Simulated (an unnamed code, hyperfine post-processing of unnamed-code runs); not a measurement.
## Fermi-contact shifts in MnF2

Aim: the shifts that the unpaired electrons of Mn give to the NMR lines of 19F in MnF2 at 320 K.

Program: the unnamed code. Level of theory: DFT, PBEsol+U, plane-wave PAW, default files (PAW set soft_2), collinear spin, scalar-relativistic. Results are calculated unless marked as measured.

**1. Set-up**

It takes space group Pbcn (No. 60, orthorhombic). The conventional cell has a = 4.938 Å, b = 5.807 Å, c = 5.362 Å, α = 90.00°, β = 90.00°, γ = 90.00°. Mn has 6 F at 2.08 to 2.17 Å nearest. Nearest to F lie 3 Mn at 2.08 to 2.17 Å. Farther neighbours and most contacts between anions are not listed.

The cell is a computed entry of the Materials Project; it need not be the form that is stable at ambient conditions. The atoms were relaxed beforehand at this level of theory at fixed cell, with all moments parallel.

**2. The ferromagnetic state**

The hyperfine field is read from the state with all Mn moments parallel, which stands for the saturated paramagnet. A Hubbard U holds the open shell closer to the ion than the plain functional does, which changes how much spin reaches the ligands.

input.yaml

```yaml
crystal:
  lattice:
    - [4.93776393, 0.0, 0.0]
    - [0.0, 5.80696703, 0.0]
    - [0.0, 0.0, 5.36183097]
  atoms:
    - { symbol: Mn, position: [0.0, 0.67124219, 0.75], spin: 5.0 }
    - { symbol: Mn, position: [0.5, 0.82875781, 0.25], spin: 5.0 }
    - { symbol: Mn, position: [0.0, 0.32875781, 0.25], spin: 5.0 }
    - { symbol: Mn, position: [0.5, 0.17124219, 0.75], spin: 5.0 }
    - { symbol: F, position: [0.27057272, 0.89524854, 0.92206764] }
    - { symbol: F, position: [0.77057272, 0.60475146, 0.07793236] }
    - { symbol: F, position: [0.22942728, 0.60475146, 0.42206764] }
    - { symbol: F, position: [0.72942728, 0.89524854, 0.57793236] }
    - { symbol: F, position: [0.27057272, 0.10475146, 0.42206764] }
    - { symbol: F, position: [0.77057272, 0.39524854, 0.57793236] }
    - { symbol: F, position: [0.22942728, 0.39524854, 0.92206764] }
    - { symbol: F, position: [0.72942728, 0.10475146, 0.07793236] }
magnetization:
  spin_polarized: true
kpoints:
  mp_grid: { grid: [5, 4, 4] }
scf:
  lower_state_search: "off"
  occupations: { method: fermi_dirac, width: 0.02 }
hamiltonian:
  xc: pbesol
  hubbard: [{ species: Mn, l: d, u_eff: 3.9 }]
output:
  efg: { contact_densities: true, quadrupole_moments_barn: { Mn: 0.33 } }
  forces: false
  write_density: true
  write_potential: true
  elf: true
  volumetric_format: npy
```

Started as:

```sh
dft run input.yaml --threads 4 --pin off --max-ram 8192MiB --backend cpu --events-out ev --progress --plain --runs-dir out
```

Numbers of over 12 decimals in the logs are rounded to 6 here.

The log of the run:

```text
[a pick of lines, long numbers rounded; other set-up, energy and force rows are left out]
Functional definition: PBEsol
Crystal: 12 atoms, lattice volume = 153.742 Å³
Basis set: ecut = 420 eV, 2999 PW (Γ)
Symmetry: 8 space group operations
Magnetic group: BNS 60.417 (UNI 515), of the structure as read, at distance tolerance 5.4e-5 Å
k-points: 27 of 80
Functional: x = pbesol(κ = 0.804, μ = 0.123457), c = pbesol(β = 0.046)
SCF iter   1: F=—  HF=-21921.316675 eV  |F-HF|=—  |Δ(HF+E_count)|=         —  Δρ=4.84e-1 (↑2.16e-1 ↓4.84e-1)  dr2=6.87e2  dr2_m=3.71e1  M=8.807 μB ∫|m|=8.807 μB  β_m=0.30  ethr=3.10e-3  ⟨swp⟩=5.6  Hψ=15869  notcnv=0  defer=47
preconditioner: auto → Kerker (q_TF=auto, 2.603 Å⁻¹)  [metal: Δε(μ)=0.003 eV  Ē_g=13.538 eV  σ=0.020 eV  W_gap=0.04  n_scr=44 (ndim 8)  ℏωp=27.4 eV  f_vac=0.046  D(μ)=24.01/eV (n_scr^D=384)]
SCF iter   2: F=—  HF=-21883.783292 eV  |F-HF|=—  |Δ(HF+E_count)|=    3.75e1  Δρ=7.36e-2 (↑7.36e-2 ↓7.18e-2)  dr2=1.51e1  dr2_m=2.53e-1  M=20.000 μB ∫|m|=20.000 μB  β_m=0.30  ethr=3.10e-3  ⟨swp⟩=4.0  Hψ=11474  notcnv=0  defer=519
preconditioner: auto → Resta (q_TF=auto, 2.603 Å⁻¹)  ε∞=3.9  [insulator: Δε(μ)=2.696 eV  Ē_g=16.145 eV  σ=0.020 eV  W_gap=1.00  n_scr=44 (ndim 8)  ℏωp=27.4 eV  f_vac=0.032  D(μ)=0.00/eV (n_scr^D=0)  ε∞_Penn≈3.9]
SCF iter   3: F=—  HF=-21880.560121 eV  |F-HF|=—  |Δ(HF+E_count)|=    3.22e0  Δρ=3.94e-2 (↑3.75e-2 ↓3.94e-2)  dr2=3.99e0  dr2_m=2.00e-1  M=20.000 μB ∫|m|=20.000 μB  β_m=0.30  ethr=3.10e-3  ⟨swp⟩=2.6  Hψ=9206  notcnv=0  defer=526
SCF iter   4: F=—  HF=-21880.195726 eV  |F-HF|=—  |Δ(HF+E_count)|=   3.64e-1  Δρ=2.17e-2 (↑1.95e-2 ↓2.17e-2)  dr2=1.01e0  dr2_m=1.54e-1  M=20.000 μB ∫|m|=20.000 μB  β_m=0.46  ethr=3.10e-3  ⟨swp⟩=3.1  Hψ=8692  notcnv=0  defer=542
SCF iter   5: F=—  HF=-21880.796833 eV  |F-HF|=—  |Δ(HF+E_count)|=   6.01e-1  Δρ=8.02e-3 (↑6.74e-3 ↓8.02e-3)  dr2=1.73e-1  dr2_m=2.50e-2  M=20.000 μB ∫|m|=20.000 μB  β_m=0.66  ethr=8.70e-4  ⟨swp⟩=3.0  Hψ=8355  notcnv=0  defer=530
SCF iter   6: F=—  HF=-21881.010947 eV  |F-HF|=—  |Δ(HF+E_count)|=   2.14e-1  Δρ=2.77e-3 (↑2.77e-3 ↓1.55e-3)  dr2=1.52e-2  dr2_m=1.22e-3  M=20.000 μB ∫|m|=20.001 μB  β_m=0.80  ethr=1.49e-4  ⟨swp⟩=2.6  Hψ=8386  notcnv=0  defer=530
SCF iter   7: F=—  HF=-21881.017982 eV  |F-HF|=—  |Δ(HF+E_count)|=   7.04e-3  Δρ=1.01e-3 (↑1.01e-3 ↓8.11e-4)  dr2=3.60e-3  dr2_m=2.15e-4  M=20.000 μB ∫|m|=20.001 μB  β_m=0.72  ethr=1.31e-5  ⟨swp⟩=3.0  Hψ=8866  notcnv=0  defer=526
SCF iter   8: F=—  HF=-21881.018341 eV  |F-HF|=—  |Δ(HF+E_count)|=   3.59e-4  Δρ=2.58e-4 (↑2.58e-4 ↓2.20e-4)  dr2=4.58e-4  dr2_m=4.93e-6  M=20.000 μB ∫|m|=20.001 μB  β_m=0.86  ethr=3.11e-6  ⟨swp⟩=2.1  Hψ=7127  notcnv=0  defer=526
SCF iter   9: F=—  HF=-21881.019170 eV  |F-HF|=—  |Δ(HF+E_count)|=   8.28e-4  Δρ=7.62e-5 (↑7.62e-5 ↓4.61e-5)  dr2=1.80e-5  dr2_m=2.65e-6  M=20.000 μB ∫|m|=20.001 μB  β_m=0.93  ethr=3.95e-7  ⟨swp⟩=2.1  Hψ=6578  notcnv=0  defer=526
SCF iter  10: F=—  HF=-21881.019212 eV  |F-HF|=—  |Δ(HF+E_count)|=   4.24e-5  Δρ=3.12e-5 (↑3.12e-5 ↓1.12e-5)  dr2=1.43e-6  dr2_m=2.74e-7  M=20.000 μB ∫|m|=20.001 μB  β_m=0.96  ethr=1.55e-8  ⟨swp⟩=2.0  Hψ=6472  notcnv=0  defer=526
iter 11 met the thresholds in force, and the SCF goes on: an eigenvalue changes by 0.07 meV, over its tolerance of 0.06 meV (output.eigenvalues, Limitations)
SCF iter  11: F=-21881.019214 eV  HF=-21881.019214 eV  |F-HF|=1.50e-7  |Δ(HF+E_count)|=   1.98e-6  Δρ=4.53e-6 (↑4.53e-6 ↓3.07e-6)  dr2=7.11e-8  dr2_m=3.80e-9  M=20.000 μB ∫|m|=20.001 μB  β_m=0.98  ethr=8.62e-11  ⟨swp⟩=8.7  Hψ=20138  notcnv=0
SCF iter  12: F=-21881.019214 eV  HF=-21881.019214 eV  |F-HF|=9.17e-10  |Δ(HF+E_count)|=   1.75e-7  Δρ=3.15e-7 (↑3.15e-7 ↓3.07e-7)  dr2=5.58e-10  dr2_m=1.19e-11  M=20.000 μB ∫|m|=20.001 μB  ethr=6.13e-11  ⟨swp⟩=2.0  Hψ=12625  notcnv=0
SCF 1 converged in 12 iterations: F = -21881.019214 eV  dr2 = 5.58e-10
SCF converged after 12 iterations
an eigenvalue changed by more than its tolerance at an iteration that met the thresholds in force, so the SCF went on 1 time: the last check found none over its tolerance
Magnetization: 20.0000 μB (68.0000 up, 48.0000 down)
Absolute magnetization: 20.0008 μB (∫|ρ↑−ρ↓|, with the PAW one-centre terms)
Per-site moments (μB) at R_I (Å): [(4.200667, 0.858181), (4.200667, 0.858181), (4.200667, 0.858181), (4.200667, 0.858181), (0.067969, 0.858181), (0.067969, 0.858181), (0.067969, 0.858181), (0.067969, 0.858181), (0.067969, 0.858181), (0.067969, 0.858181), (0.067969, 0.858181), (0.067969, 0.858181)]
Free energy (F): -21881.019214 eV
Fermi energy:    7.185351 eV
--- PAW observables at the nuclei: V_zz in 10²¹ V/m², potentials from the cell's mean, atoms counted from 1 ---
  atom   1  Mn V_zz =    -1.210004   η = 0.0226   by run symmetry: allowed   C_q = -9.6551 MHz
            electrostatic potential = -3026.086182 V   contact ρ = 87570.098597 e/Å³   contact ρ_s (e/Å³): all electrons -4.847508, valence +5.264325
  atom   2  Mn V_zz =    -1.210004   η = 0.0226   by run symmetry: allowed   C_q = -9.6551 MHz
            electrostatic potential = -3026.086182 V   contact ρ = 87570.098597 e/Å³   contact ρ_s (e/Å³): all electrons -4.847508, valence +5.264325
  atom   3  Mn V_zz =    -1.210004   η = 0.0226   by run symmetry: allowed   C_q = -9.6551 MHz
            electrostatic potential = -3026.086182 V   contact ρ = 87570.098597 e/Å³   contact ρ_s (e/Å³): all electrons -4.847508, valence +5.264325
  atom   4  Mn V_zz =    -1.210004   η = 0.0226   by run symmetry: allowed   C_q = -9.6551 MHz
            electrostatic potential = -3026.086182 V   contact ρ = 87570.098597 e/Å³   contact ρ_s (e/Å³): all electrons -4.847508, valence +5.264325
  atom   5  F  V_zz =    -5.861065   η = 0.5395   by run symmetry: allowed
            electrostatic potential = -736.889776 V   contact ρ = 3109.210734 e/Å³   contact ρ_s (e/Å³): all electrons +1.131904, valence +1.314159
  atom   6  F  V_zz =    -5.861065   η = 0.5395   by run symmetry: allowed
            electrostatic potential = -736.889776 V   contact ρ = 3109.210734 e/Å³   contact ρ_s (e/Å³): all electrons +1.131904, valence +1.314159
  atom   7  F  V_zz =    -5.861065   η = 0.5395   by run symmetry: allowed
            electrostatic potential = -736.889776 V   contact ρ = 3109.210734 e/Å³   contact ρ_s (e/Å³): all electrons +1.131904, valence +1.314159
  atom   8  F  V_zz =    -5.861065   η = 0.5395   by run symmetry: allowed
            electrostatic potential = -736.889776 V   contact ρ = 3109.210734 e/Å³   contact ρ_s (e/Å³): all electrons +1.131904, valence +1.314159
  atom   9  F  V_zz =    -5.861065   η = 0.5395   by run symmetry: allowed
            electrostatic potential = -736.889776 V   contact ρ = 3109.210734 e/Å³   contact ρ_s (e/Å³): all electrons +1.131904, valence +1.314159
  atom  10  F  V_zz =    -5.861065   η = 0.5395   by run symmetry: allowed
            electrostatic potential = -736.889776 V   contact ρ = 3109.210734 e/Å³   contact ρ_s (e/Å³): all electrons +1.131904, valence +1.314159
  atom  11  F  V_zz =    -5.861065   η = 0.5395   by run symmetry: allowed
            electrostatic potential = -736.889776 V   contact ρ = 3109.210734 e/Å³   contact ρ_s (e/Å³): all electrons +1.131904, valence +1.314159
  atom  12  F  V_zz =    -5.861065   η = 0.5395   by run symmetry: allowed
            electrostatic potential = -736.889776 V   contact ρ = 3109.210734 e/Å³   contact ρ_s (e/Å³): all electrons +1.131904, valence +1.314159
--- Band table (eV; the first three rows and the last of 54) ---
  k-point 0 ↑: bands = ["-73.8010", "-73.8005", "-73.8000", "-73.7999", "-42.7064", "-42.7052", "-42.7027", "-42.7009", "-42.7003", "-42.7000", "-42.6977", "-42.6956", "-42.6791", "-42.6764", "-42.6743", "-42.6729", "-16.9876", "-16.5726", "-16.5092", "-16.4990", "-16.4633", "-16.4278", "-16.4108", "-16.3743", "-0.7639", "-0.4823", "-0.4297", "-0.1885", "-0.1160", "-0.0068", "0.0182", "0.2929", "0.2994", "0.6817", "0 [...]
  k-point 1 ↑: bands = ["-73.8008", "-73.8005", "-73.8001", "-73.8001", "-42.7072", "-42.7055", "-42.7044", "-42.7018", "-42.6987", "-42.6979", "-42.6969", "-42.6959", "-42.6790", "-42.6757", "-42.6756", "-42.6733", "-16.9269", "-16.6111", "-16.5605", "-16.4844", "-16.4600", "-16.4321", "-16.4005", "-16.3737", "-0.7010", "-0.5360", "-0.4455", "-0.1363", "-0.1328", "0.1047", "0.1517", "0.2480", "0.4172", "0.4271", "0. [...]
  k-point 2 ↑: bands = ["-73.8004", "-73.8004", "-73.8003", "-73.8003", "-42.7075", "-42.7075", "-42.7029", "-42.7029", "-42.6969", "-42.6969", "-42.6964", "-42.6964", "-42.6779", "-42.6779", "-42.6744", "-42.6744", "-16.7758", "-16.7758", "-16.5264", "-16.5264", "-16.4426", "-16.4426", "-16.3821", "-16.3821", "-0.6614", "-0.6614", "-0.3244", "-0.3244", "0.1092", "0.1092", "0.3556", "0.3556", "0.5456", "0.5456", "0.7 [...]
  k-point 26 ↓: bands = ["-68.7240", "-68.7240", "-68.7240", "-68.7240", "-37.7237", "-37.7237", "-37.7233", "-37.7233", "-37.7109", "-37.7109", "-37.7105", "-37.7105", "-37.6857", "-37.6857", "-37.6856", "-37.6856", "-16.4159", "-16.4159", "-16.4124", "-16.4124", "-16.2614", "-16.2614", "-16.2576", "-16.2576", "0.4587", "0.4587", "0.5161", "0.5161", "1.2102", "1.2102", "1.2726", "1.2726", "1.7289", "1.7289", "1.7894 [...]
Occupation matrices written to <dir>
```

Elapsed: 23 s, on 4 threads of Arm Neoverse V1, shared host; peak memory 0.97 GiB.

The cell holds 20.00 μB on 4 Mn, so S = 2.50. The contact field is B = (2μ₀/3) μB ρ_s, 7.769 T for 1 e/Å³, and A_iso = γB/(2πS) sums over all ions. The valence part leaves out the polarisation of the shells that the files keep in the core (H has none; for Li and Na most or all inner electrons count as valence):

```tsv
site	atom	atoms in cell	links to Mn	field (T)	valence part (T)	A_iso (MHz)
F	5	8	bonded to 3 Mn at 2.08 to 2.17 Å	8.79	10.2	141
```

Spin density in the ac plane at fractional y = 0.105, with atoms of F within 0.2 Å of it.

Ten even steps from '_' (0.0 e/Å³) to '@' (3.3 e/Å³), each cell a mean:
```
____________________________
____________....____________
__________..==++::__________
__________::##@@==__________
__________..==++::__________
______________..____________
____________________________
____________________________
____________________________
____________________________
____________________________
____________________________
____________________________
____________________________
____________________________
```
Columns run along a (4.9 Å), rows up along c (5.4 Å). Atoms in or near the plane, at fractional coordinates: F at (0.27, 0.42), F at (0.73, 0.08).

**3. Spin flips**

Above the ordering point the moments are not free: their couplings set the Weiss constant, which scales every shift. Reversing one ion measures these couplings, and shows at once how much of each shift that ion sends.

input.yaml: that of step 2 with these lines changed.

```diff
@@ -6,6 +6,6 @@
   atoms:
-    - { symbol: Mn, position: [0.0, 0.67124219, 0.75], spin: 5.0 }
-    - { symbol: Mn, position: [0.5, 0.82875781, 0.25], spin: 5.0 }
-    - { symbol: Mn, position: [0.0, 0.32875781, 0.25], spin: 5.0 }
-    - { symbol: Mn, position: [0.5, 0.17124219, 0.75], spin: 5.0 }
+    - { symbol: Mn, position: [0.0, 0.67124219, 0.75], spin: -4.2 }
+    - { symbol: Mn, position: [0.5, 0.82875781, 0.25], spin: 4.2 }
+    - { symbol: Mn, position: [0.0, 0.32875781, 0.25], spin: 4.2 }
+    - { symbol: Mn, position: [0.5, 0.17124219, 0.75], spin: 4.2 }
     - { symbol: F, position: [0.27057272, 0.89524854, 0.92206764] }
@@ -31,5 +31 @@
   forces: false
-  write_density: true
-  write_potential: true
-  elf: true
-  volumetric_format: npy
```

The log of the run:

```text
[a pick of lines, long numbers rounded; other set-up, energy and force rows are left out]
[...]
atom   1  Mn V_zz =    -1.217613   η = 0.0179   by run symmetry: allowed   C_q = -9.7158 MHz
[...]
atom   2  Mn V_zz =    -1.212216   η = 0.0284   by run symmetry: allowed   C_q = -9.6727 MHz
[...]
atom   3  Mn V_zz =    -1.216546   η = 0.0113   by run symmetry: allowed   C_q = -9.7073 MHz
[...]
atom   4  Mn V_zz =    -1.210037   η = 0.0164   by run symmetry: allowed   C_q = -9.6553 MHz
[...]
atom   5  F  V_zz =    -5.905682   η = 0.5412   by run symmetry: allowed
[...]
atom   6  F  V_zz =    -5.896609   η = 0.5257   by run symmetry: allowed
[...]
atom   7  F  V_zz =    -5.896609   η = 0.5257   by run symmetry: allowed
[...]
atom   8  F  V_zz =    -5.905682   η = 0.5412   by run symmetry: allowed
[...]
atom   9  F  V_zz =    -5.865071   η = 0.5393   by run symmetry: allowed
[...]
atom  10  F  V_zz =    -5.896202   η = 0.5185   by run symmetry: allowed
[...]
atom  11  F  V_zz =    -5.896202   η = 0.5185   by run symmetry: allowed
[...]
atom  12  F  V_zz =    -5.865071   η = 0.5393   by run symmetry: allowed
[...]
Occupation matrices written to <dir>
```

Run time: 31 s. Hardware: 4 threads; peak memory 1 GiB; 2 min of CPU time.

The parallel state has -21881.0192 eV at zero smearing. Each flip reverses one ion with all its periodic images. It gives an energy and, by half the change of the contact field, the share of that set of ions in each shift at 320 K (ppm; atoms of one site can get unlike shares):

```tsv
atom reversed	energy (eV)	change (meV)	F
Mn1	-21881.0582	-39.0	686 / 14100 / 14200
```

In mean-field theory Θ = ΔE (S + 1) / (6 S k_B): Θ = -106 K. Couplings between an ion and its own images are missing, but in this cell they lie beyond the nearest magnetic neighbours. Θ = 0 is used for the shifts.

**4. The ladder of functionals**

Spin transfer to the ligands hangs on how far the functional delocalises the open shell, so other levels show how much the fields depend on it.

Contact fields (T) with all moments parallel; times on 4 threads of Arm Neoverse V1, shared host. HSE06 ran on a 3×3×3 mesh, against 5×4×4 for the first row. Each level takes the cutoff that its files ask for.

```tsv
level	moment (μB)	time	F
PBEsol +U Mn 3.9 eV	20.00	23 s	8.79
PBEsol +U Mn 5 eV	20.00	19 s	8.38
r2SCAN	20.00	38 s	11.4
HSE06	20.00	56 s	9.53
```

**5. Shifts at temperature**

The shift is δ = B · g μB (S + 1) / (3 k_B (T − Θ)) with g = 2; at 320 K and Θ = 0 K one tesla gives 4898 ppm. The anisotropy is a sum over point dipoles on the Mn ions, scaled alike; on atoms bound to Mn, spin in their own p shell adds an anisotropy that this leaves out.

```tsv
site	nucleus	δ_iso (ppm)	with the calculated Θ	reduced anisotropy (ppm)	asymmetry
F	19F	43100	32400	-5510	0.72
```

The reduced anisotropy is δ_zz − δ_iso, with zz the principal value farthest from δ_iso. The Weiss constant adds its own doubt: exchange couplings from semilocal functionals with a U can miss even their sign, and a Θ lower by 100 K would lower every shift by 24 %.

**6. Results**

```
spin of Mn                                   : 2.50
Weiss constant, mean field (rough, not used) : -106 K
19F contact shift at 320 K, Θ = 0 K          : 43100 ppm
```

What this shows: At 320 K the Mn moments shift 19F on F by 43100 ppm, scaled with a pure Curie law. No measured Weiss constant is at hand, and the one from single flips is too rough to scale with, so the shifts are given for a pure Curie law; each 30 K of Θ would move them by about 9 %. The calculated Θ of -106 K would multiply them by 0.75. Over the levels shown that keep the moment, the field at F runs from 8.38 T (PBEsol +U Mn 5 eV) to 11.4 T (r2SCAN). 2 further runs of this session (trial settings, or flips that did not finish) are not shown. All this holds only well above the ordering temperature and the strongest exchange, neither of which is computed. The orbital (chemical) shift and the pseudocontact shift from g anisotropy are not included. For anions bound to the magnetic ion the point-dipole anisotropy lacks the spin in their own p orbitals, and their lines are broad and relax fast. The dipole sum is for a spherical crystallite; bulk susceptibility, which broadens real lines, is left out.

[Logs are printed without paths, hosts, clocks, repeated set-up lines and the standing remarks that a program may print on its own settings, such as how far it seeks lower states.]

[Hosts, paths, dates, database ids (printed as entryN), source tags and the programs' standing remarks are cut or masked in the printed files.]
